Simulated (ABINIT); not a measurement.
**GaS (P6_3/mmc): G0W0 in ABINIT against the plane-wave cutoff**

Aim: move the plane-wave cutoff of a G0W0 run on GaS (P6_3/mmc) over a wide range.

Main program and level: ABINIT 10.8.3; PBE and many-body steps on it, plane waves.

## 1. The structure

The structure is hexagonal, space group P6_3/mmc (No. 194). The conventional cell has a = 3.585 Å, b = 3.585 Å, c = 15.500 Å, α = 90.00°, β = 90.00°, γ = 120.00°. Nearest to Ga lie 3 S at 2.34 Å and 1 Ga at 2.48 Å. Nearest to S lie 3 Ga at 2.34 Å. Farther neighbours and most contacts between anions are not listed.

Coordinates:

```cif
data_structure
_symmetry_space_group_name_H-M 'P6_3/mmc'
_symmetry_Int_Tables_number 194
_cell_length_a 3.5850
_cell_length_b 3.5850
_cell_length_c 15.5000
_cell_angle_alpha 90.000
_cell_angle_beta 90.000
_cell_angle_gamma 120.000
_cell_volume 172.52
loop_
_atom_site_label
_atom_site_type_symbol
_atom_site_symmetry_multiplicity
_atom_site_Wyckoff_symbol
_atom_site_fract_x
_atom_site_fract_y
_atom_site_fract_z
_atom_site_occupancy
Ga1 Ga 4 f 0.33333 0.66667 0.17000 1
S1 S 4 f 0.33333 0.66667 0.60000 1
```

The cell and positions come from the Crystallography Open Database and are kept as given unless a step says otherwise.

## 2. Empty states on the mesh, 3×3×1 mesh, 471 bands

This step: ABINIT 10.8.3; DFT, PBE, plane waves, norm-conserving pseudopotentials.

The sums over transitions need many empty states on a uniform mesh; this step solves for them.

Input file run.abi:

```
acell 3*1.0 Angstrom
rprim 
  3.585000000019 -0.000000000004 0.000000000000
  -1.792500000006 3.104701072586 0.000000000000
  0.000000000000 0.000000000000 15.500000000000
ntypat 2
znucl 31 16
natom 8
typat 1 1 1 1 2 2 2 2
xred 
  0.333333333333 0.666666666667 0.170000000000
  0.666666666667 0.333333333333 0.670000000000
  0.333333333333 0.666666666667 0.330000000000
  0.666666666667 0.333333333333 0.830000000000
  0.333333333333 0.666666666667 0.600000000000
  0.666666666667 0.333333333333 0.100000000000
  0.333333333333 0.666666666667 0.900000000000
  0.666666666667 0.333333333333 0.400000000000
pp_dirpath "pseudos"
pseudos "Ga.upf, S.upf"
ecut 36
ngkpt 3 3 1
nshiftk 1
shiftk 0 0 0
kptopt 1
chksymbreak 0
iscf -2
irdden 1
istwfk *1
nband 471
nbdbuf 42
tolwfr 1e-09
nstep 60
prtvol 0
indata_prefix "in"
outdata_prefix "out"
tmpdata_prefix "tmp"
```

Started as:

```sh
OMP_NUM_THREADS=1 mpirun -n 8 abinit run.abi > log
```

Numbers of over 12 decimals in the logs are rounded to 6 here.

Output:

```text
.Version 10.8.3 of ABINIT. v10.8.2 released Aug 2026.

 Symmetries : space group P6_3/m m c (#194); Bravais hP (primitive hexag.)
[... echo of the input left out ...]
== DATASET  1 ==================================================================
-   mpi_nproc: 8, omp_nthreads: 1 (-1 if OMP is not activated)
-    --> not optimal distribution: autoparal keyword recommended in input file <--

--- !DatasetInfo
iteration_state: {dtset: 1, }
dimensions: {natom: 8, nkpt: 3, mband: 471, nsppol: 1, nspinor: 1, nspden: 1, mpw: 12039, }
cutoff_energies: {ecut:  36.0, pawecutdg:  -1.0, }
[...]
3.73081    3.73864    3.73865    3.76245    3.76249    3.76393    3.76400    3.76622
   3.76628    3.77412    3.77466    3.77517    3.77549    3.77609    3.79790    3.79866
   3.80102    3.80273    3.81343    3.82379    3.82430    3.84158    3.84908
 prteigrs : prtvol=0 or 1, do not print more k-points.

== END DATASET(S) ==============================================================
================================================================================

 -outvars: echo values of variables after computation  --------
            nband         471
             nkpt           3
          spgroup         194
 [... the other variables as echoed above ...]

 Calculation completed.
```

Run time: 14 min. Hardware: 8 MPI ranks of AMD EPYC 7R43, shared host; peak memory 1.1 GiB; 1.8 h of CPU time.

This step gave:

```
gap                                                           : 1.651 eV
k of the valence top                                          : 0, 0, 0
k of the conduction bottom                                    : 0, 0, 0
least direct gap                                              : 1.651 eV
k points computed                                             : 3
lowest point of the top converged band, above the valence top : 91.0082 eV
```

On this mesh the gap is 1.651 eV.

The density comes from a self-consistent run that is not shown.

## 3. Empty states on the mesh, 3×3×1 mesh, 149 bands

run.abi, as its differences from that of step 2:

```diff
@@ -20,3 +20,3 @@
 pseudos "Ga.upf, S.upf"
-ecut 36
+ecut 22
 ngkpt 3 3 1
@@ -29,4 +29,4 @@
 istwfk *1
-nband 471
-nbdbuf 42
+nband 149
+nbdbuf 12
 tolwfr 1e-09
```

Output:

```text
.Version 10.8.3 of ABINIT. v10.8.2 released Aug 2026.

 Symmetries : space group P6_3/m m c (#194); Bravais hP (primitive hexag.)
[... echo of the input left out ...]
== DATASET  1 ==================================================================
-   mpi_nproc: 8, omp_nthreads: 1 (-1 if OMP is not activated)
-    --> not optimal distribution: autoparal keyword recommended in input file <--

--- !DatasetInfo
iteration_state: {dtset: 1, }
dimensions: {natom: 8, nkpt: 3, mband: 149, nsppol: 1, nspinor: 1, nspden: 1, mpw: 5799, }
cutoff_energies: {ecut:  22.0, pawecutdg:  -1.0, }
[...]
1.34439    1.34439    1.35517    1.35517    1.37697    1.37697    1.38533    1.40034
   1.42272    1.42575    1.42575    1.42686    1.44366    1.44816    1.44963    1.48142
   1.48142    1.50172    1.50172    1.52625    1.56932
 prteigrs : prtvol=0 or 1, do not print more k-points.

== END DATASET(S) ==============================================================
================================================================================

 -outvars: echo values of variables after computation  --------
            nband         149
             nkpt           3
          spgroup         194
 [... the other variables as echoed above ...]

 Calculation completed.
```

The job ended after 46 s (8 MPI ranks; peak memory 0.65 GiB).

This step gave:

```
gap                                                           : 1.528 eV
k of the valence top                                          : 0, 0, 0
k of the conduction bottom                                    : 0, 0, 0
least direct gap                                              : 1.528 eV
k points computed                                             : 3
lowest point of the top converged band, above the valence top : 32.51 eV
```

On this mesh the gap is 1.528 eV.

## 4. Empty states on the mesh, 3×3×1 mesh, 149 bands

run.abi, as its differences from that of step 3:

```diff
@@ -20,3 +20,3 @@
 pseudos "Ga.upf, S.upf"
-ecut 22
+ecut 29
 ngkpt 3 3 1
```

Output:

```text
.Version 10.8.3 of ABINIT. v10.8.2 released Aug 2026.

 Symmetries : space group P6_3/m m c (#194); Bravais hP (primitive hexag.)
[... echo of the input left out ...]
== DATASET  1 ==================================================================
-   mpi_nproc: 8, omp_nthreads: 1 (-1 if OMP is not activated)
-    --> not optimal distribution: autoparal keyword recommended in input file <--

--- !DatasetInfo
iteration_state: {dtset: 1, }
dimensions: {natom: 8, nkpt: 3, mband: 149, nsppol: 1, nspinor: 1, nspden: 1, mpw: 8741, }
cutoff_energies: {ecut:  29.0, pawecutdg:  -1.0, }
[...]
1.33913    1.33913    1.35153    1.35153    1.37527    1.37527    1.37644    1.38790
   1.42091    1.42200    1.42200    1.42504    1.44206    1.44741    1.44803    1.47068
   1.47068    1.49623    1.49623    1.51933    1.56591
 prteigrs : prtvol=0 or 1, do not print more k-points.

== END DATASET(S) ==============================================================
================================================================================

 -outvars: echo values of variables after computation  --------
            nband         149
             nkpt           3
          spgroup         194
 [... the other variables as echoed above ...]

 Calculation completed.
```

The job ended after 75 s (8 MPI ranks; peak memory 0.76 GiB; 10 min of CPU time).

Numbers from this step:

| Item | Value |
| --- | --- |
| gap | 1.646 eV |
| k of the valence top | 0, 0, 0 |
| k of the conduction bottom | 0, 0, 0 |
| least direct gap | 1.646 eV |
| k points computed | 3 |
| lowest point of the top converged band, above the valence top | 32.14 eV |

On this mesh the gap is 1.646 eV.

## 5. Empty states on the mesh, 3×3×1 mesh, 149 bands

run.abi, as its differences from that of step 4:

```diff
@@ -20,3 +20,3 @@
 pseudos "Ga.upf, S.upf"
-ecut 29
+ecut 45
 ngkpt 3 3 1
```

Output:

```text
.Version 10.8.3 of ABINIT. v10.8.2 released Aug 2026.

 Symmetries : space group P6_3/m m c (#194); Bravais hP (primitive hexag.)
[... echo of the input left out ...]
== DATASET  1 ==================================================================
-   mpi_nproc: 8, omp_nthreads: 1 (-1 if OMP is not activated)
-    --> not optimal distribution: autoparal keyword recommended in input file <--

--- !DatasetInfo
iteration_state: {dtset: 1, }
dimensions: {natom: 8, nkpt: 3, mband: 149, nsppol: 1, nspinor: 1, nspden: 1, mpw: 16842, }
cutoff_energies: {ecut:  45.0, pawecutdg:  -1.0, }
[...]
1.33858    1.33858    1.35114    1.35114    1.37504    1.37504    1.37535    1.38685
   1.42070    1.42167    1.42167    1.42483    1.44187    1.44726    1.44784    1.46952
   1.46952    1.49572    1.49572    1.51854    1.56642
 prteigrs : prtvol=0 or 1, do not print more k-points.

== END DATASET(S) ==============================================================
================================================================================

 -outvars: echo values of variables after computation  --------
            nband         149
             nkpt           3
          spgroup         194
 [... the other variables as echoed above ...]

 Calculation completed.
```

Run time: 2.4 min. Hardware: 8 MPI ranks; peak memory 0.97 GiB; 19 min of CPU time.

This step gave:

- gap: 1.651 eV
- k of the valence top: 0, 0, 0
- k of the conduction bottom: 0, 0, 0
- least direct gap: 1.651 eV
- k points computed: 3
- lowest point of the top converged band, above the valence top: 32.09 eV

On this mesh the gap is 1.651 eV.

## 6. Screening, 3×3×1 mesh, 137 bands, screening to 106.1 eV

The RPA dielectric matrix is built and inverted for each q.

This step: RPA screening on PBE, plane waves, norm-conserving pseudopotentials.

run.abi, as its differences from that of step 5:

```diff
@@ -20,3 +20,3 @@
 pseudos "Ga.upf, S.upf"
-ecut 45
+ecut 22
 ngkpt 3 3 1
@@ -26,10 +26,11 @@
 chksymbreak 0
-iscf -2
-irdden 1
 istwfk *1
-nband 149
-nbdbuf 12
-tolwfr 1e-09
-nstep 60
-prtvol 0
+occopt 1
+irdwfk 1
+optdriver 3
+nband 137
+ecuteps 3.9
+inclvkb 2
+awtr 1
+symchi 1
 indata_prefix "in"
```

Output:

```text
.Version 10.8.3 of ABINIT. v10.8.2 released Aug 2026.

 Symmetries : space group P6_3/m m c (#194); Bravais hP (primitive hexag.)
[... echo of the input left out ...]
== DATASET  1 ==================================================================
-   mpi_nproc: 8, omp_nthreads: 1 (-1 if OMP is not activated)

--- !DatasetInfo
iteration_state: {dtset: 1, }
dimensions: {natom: 8, nkpt: 3, mband: 137, nsppol: 1, nspinor: 1, nspden: 1, mpw: 5799, }
cutoff_energies: {ecut:  22.0, pawecutdg:  -1.0, }
electrons: {nelect:   7.60000000E+01, charge:   0.00000000E+00, occopt:   1.00000000E+00, tsmear:   1.00000000E-02, }

 SCREENING: Calculation of the susceptibility and dielectric matrices

 Based on a program developped by R.W. Godby, V. Olevano, G. Onida, and L. Reining.
 Incorporated in ABINIT by V. Olevano, G.-M. Rignanese, and M. Torrent.
.Using double precision arithmetic ; gwpc =  8

[... cell and pseudopotentials left out ...]
--------------------------------------------------------------------------------

 ==== K-mesh for the wavefunctions ====
 Number of points in the irreducible wedge :     3
[... list of points left out ...]
 Together with 24 symmetry operations and time-reversal symmetry
 yields     9 points in the full Brillouin Zone.

 ==== Q-mesh for the screening function ====
 Number of points in the irreducible wedge :     3
[... list of points left out ...]
 Together with 24 symmetry operations and time-reversal symmetry
 yields     9 points in the full Brillouin Zone.

 setmesh: FFT mesh size selected  =    18x   18x   90
          total number of points  =        29160

 vcoul_init : cutoff-mode = AUXILIARY_FUNCTION
 q-points for optical limit:   1
     1)      0.000010    0.000020    0.000030

- screening: taking advantage of time-reversal symmetry
- Maximum band index for partially occupied states nbvw = 38
- Remaining bands to be divided among processors   nbcw = 99
- Number of bands treated by each node ~12

 Number of electrons calculated from density =   76.0000; Expected =   76.0000
 average of density, n =  0.065279
 r_s =    1.5407
 omega_plasma =   24.6458 [eV]

 calculating chi0 at frequencies [eV] :
  1    0.000000E+00    0.000000E+00
  2    0.000000E+00    2.464585E+01

--------------------------------------------------------------------------------
  q-point number  1        q = ( 0.000000, 0.000000, 0.000000) [r.l.u.]
--------------------------------------------------------------------------------
[... chi0 elements left out ...]
 For q-point:  0.000010 0.000020 0.000030
  dielectric constant =   9.9048
  dielectric constant without local fields =  11.3201

  Average fulfillment of the sum rule on Im[epsilon] for q-point    1 :     47.65  [%]
[... wings left out ...]
  q-point number  2        q = ( 0.333333, 0.000000, 0.000000) [r.l.u.]
--------------------------------------------------------------------------------
[... chi0 elements left out ...]
  Average fulfillment of the sum rule on Im[epsilon] for q-point    2 :     43.90  [%]

 [... 1 further q-points ...]
```

Elapsed: 20 s, on 8 MPI ranks; peak memory 1.6 GiB; 2.6 min of CPU time.

Numbers from this step:

| Item | Value |
| --- | --- |
| ε∞ with local fields, on this mesh, along the program's q direction | 9.905 |
| the same without local fields | 11.32 |
| plasma frequency | 24.65 eV |
| plane waves in the screening matrix | 393 |

Local fields lower ε∞ by 13 %. On a Γ-centred mesh this coarse the value itself is usually too large, while a short band sum pulls it down.

## 7. 22 Ha

This step: G0W0 on PBE, plane waves, norm-conserving pseudopotentials.

run.abi, as its differences from that of step 6:

```diff
@@ -29,8 +29,15 @@
 irdwfk 1
-optdriver 3
+optdriver 4
 nband 137
+gwcalctyp 0
+ecutsigx 22
+symsigma 1
+nkptgw 1
+kptgw 
+  0.0000000000 0.0000000000 0.0000000000
+bdgw 
+  36 40
 ecuteps 3.9
-inclvkb 2
-awtr 1
-symchi 1
+irdscr 1
+ppmodel 1
 indata_prefix "in"
```

Output:

```text
.Version 10.8.3 of ABINIT. v10.8.2 released Aug 2026.

 Symmetries : space group P6_3/m m c (#194); Bravais hP (primitive hexag.)
[... echo of the input left out ...]
== DATASET  1 ==================================================================
-   mpi_nproc: 8, omp_nthreads: 1 (-1 if OMP is not activated)

--- !DatasetInfo
iteration_state: {dtset: 1, }
dimensions: {natom: 8, nkpt: 3, mband: 137, nsppol: 1, nspinor: 1, nspden: 1, mpw: 5799, }
cutoff_energies: {ecut:  22.0, pawecutdg:  -1.0, }
electrons: {nelect:   7.60000000E+01, charge:   0.00000000E+00, occopt:   1.00000000E+00, tsmear:   1.00000000E-02, }

 SIGMA: Calculation of the GW corrections

 Based on a program developped by R.W. Godby, V. Olevano, G. Onida, and L. Reining.
 Incorporated in ABINIT by V. Olevano, G.-M. Rignanese, and M. Torrent.
.Using double precision arithmetic ; gwpc =  8

[... cell and pseudopotentials left out ...]
--------------------------------------------------------------------------------

 ==== K-mesh for the wavefunctions ====
 Number of points in the irreducible wedge :     3
[... list of points left out ...]
 Together with 24 symmetry operations and time-reversal symmetry
 yields     9 points in the full Brillouin Zone.

 ==== Q-mesh for screening function ====
 Number of points in the irreducible wedge :     3
[... list of points left out ...]
 Together with 24 symmetry operations and time-reversal symmetry
 yields     9 points in the full Brillouin Zone.

 vcoul_init : cutoff-mode = AUXILIARY_FUNCTION
 q-points for optical limit:   1
     1)      0.000010    0.000020    0.000030
 setmesh: FFT mesh size selected  =    30x   30x  128
          total number of points  =       115200

 Number of electrons calculated from density =   76.0000; Expected =   76.0000
 average of density, n =  0.065279
 r_s =    1.5407
 omega_plasma =   24.6458 [eV]

 === KS Band Gaps ===
  >>>> For spin  1
   Minimum direct gap =   1.5279 [eV], located at k-point      :   0.0000  0.0000  0.0000
   Fundamental gap    =   1.5279 [eV], Top of valence bands at :   0.0000  0.0000  0.0000
                                       Bottom of conduction at :   0.0000  0.0000  0.0000
 SIGMA fundamental parameters:
 PLASMON POLE MODEL  1
 number of plane-waves for SigmaX                 5695
 number of plane-waves for SigmaC and W            393
 number of plane-waves for wavefunctions          5695
 number of bands                                   137
 number of independent spin polarizations            1
 number of spinorial components                      1
 number of k-points in IBZ                           3
 number of q-points in IBZ                           3
 number of symmetry operations                      24
 number of k-points in BZ                            9
 number of q-points in BZ                            9
 number of frequencies for dSigma/dE                 9
 frequency step for dSigma/dE [eV]                0.25
 number of omega for Sigma on real axis              0
 max omega for Sigma on real axis  [eV]           0.00
 zcut for avoiding poles [eV]                     0.10

 EPSILON^-1 parameters (SCR file):
 dimension of the eps^-1 matrix on file            393
 dimension of the eps^-1 matrix used               393
 number of plane-waves for wavefunctions          5695
 number of bands                                   137
 number of q-points in IBZ                           3
 number of frequencies                               2
 number of real frequencies                          1
 number of imag frequencies                          1

 matrix elements of self-energy operator (all in [eV])

 Perturbative Calculation

--- !SelfEnergy_ee
iteration_state: {dtset: 1, }
kpoint     : [   0.000,    0.000,    0.000, ]
spin       : 1
KS_gap     :    1.528
QP_gap     :    2.415
Delta_QP_KS:    0.888
data: !SigmaeeData |
     Band     E0 <VxcDFT>   SigX SigC(E0)      Z dSigC/dE  Sig(E)    E-E0       E
       36   2.346 -13.957 -17.098   2.812   0.776  -0.288 -14.213  -0.256   2.090
       37   2.346 -13.957 -17.098   2.812   0.776  -0.288 -14.213  -0.256   2.090
       38   3.757 -13.132 -15.426   1.938   0.782  -0.278 -13.411  -0.279   3.479
       39   5.285 -12.387  -8.054  -3.567   0.795  -0.257 -11.778   0.609   5.894
       40   6.010 -12.786  -8.244  -3.627   0.790  -0.266 -12.063   0.723   6.733

== END DATASET(S) ==============================================================
================================================================================

 -outvars: echo values of variables after computation  --------
           etotal      0.0000000000E+00
            nband         137
             nkpt           3
          spgroup         194
 [... the other variables as echoed above ...]

 Calculation completed.
```

Elapsed: 8.2 s, on 8 MPI ranks; peak memory 1.2 GiB.

Numbers from this step:

| Item | Value |
| --- | --- |
| G0W0 gap on the points computed | 2.415 eV |
| starting gap on the mesh | 1.528 eV |
| k of the valence top | 0, 0, 0 |
| k of the conduction bottom | 0, 0, 0 |
| Z at the valence top | 0.782 |
| Z at the conduction bottom | 0.795 |
| least direct G0W0 gap on the computed points | 2.415 eV |

[end of part 1 of 2]

[Paths, hosts, dates, memory and timing lines, banners, echoed tables and standing remarks are left out of the program output.]

[Logs are printed without paths, hosts, clocks, repeated set-up lines and the standing remarks that a program may print on its own settings, such as how far it seeks lower states.]

[Runs of the session that timed out or met a known fault of the program may be left out.]

[Hosts, paths, dates, database ids (printed as entryN), source tags and the programs' standing remarks are cut or masked in the printed files.]

[G0W0 gaps are taken among the corrected bands and points alone; a level outside them can change the order at an edge.]

[Where the unnamed code stands beside ABINIT at settings called matched, ABINIT's density can come from a denser mesh and the files from another edition; pairs whose starting gaps differed by over 0.03 eV were left out, so agreement reads better than it is.]
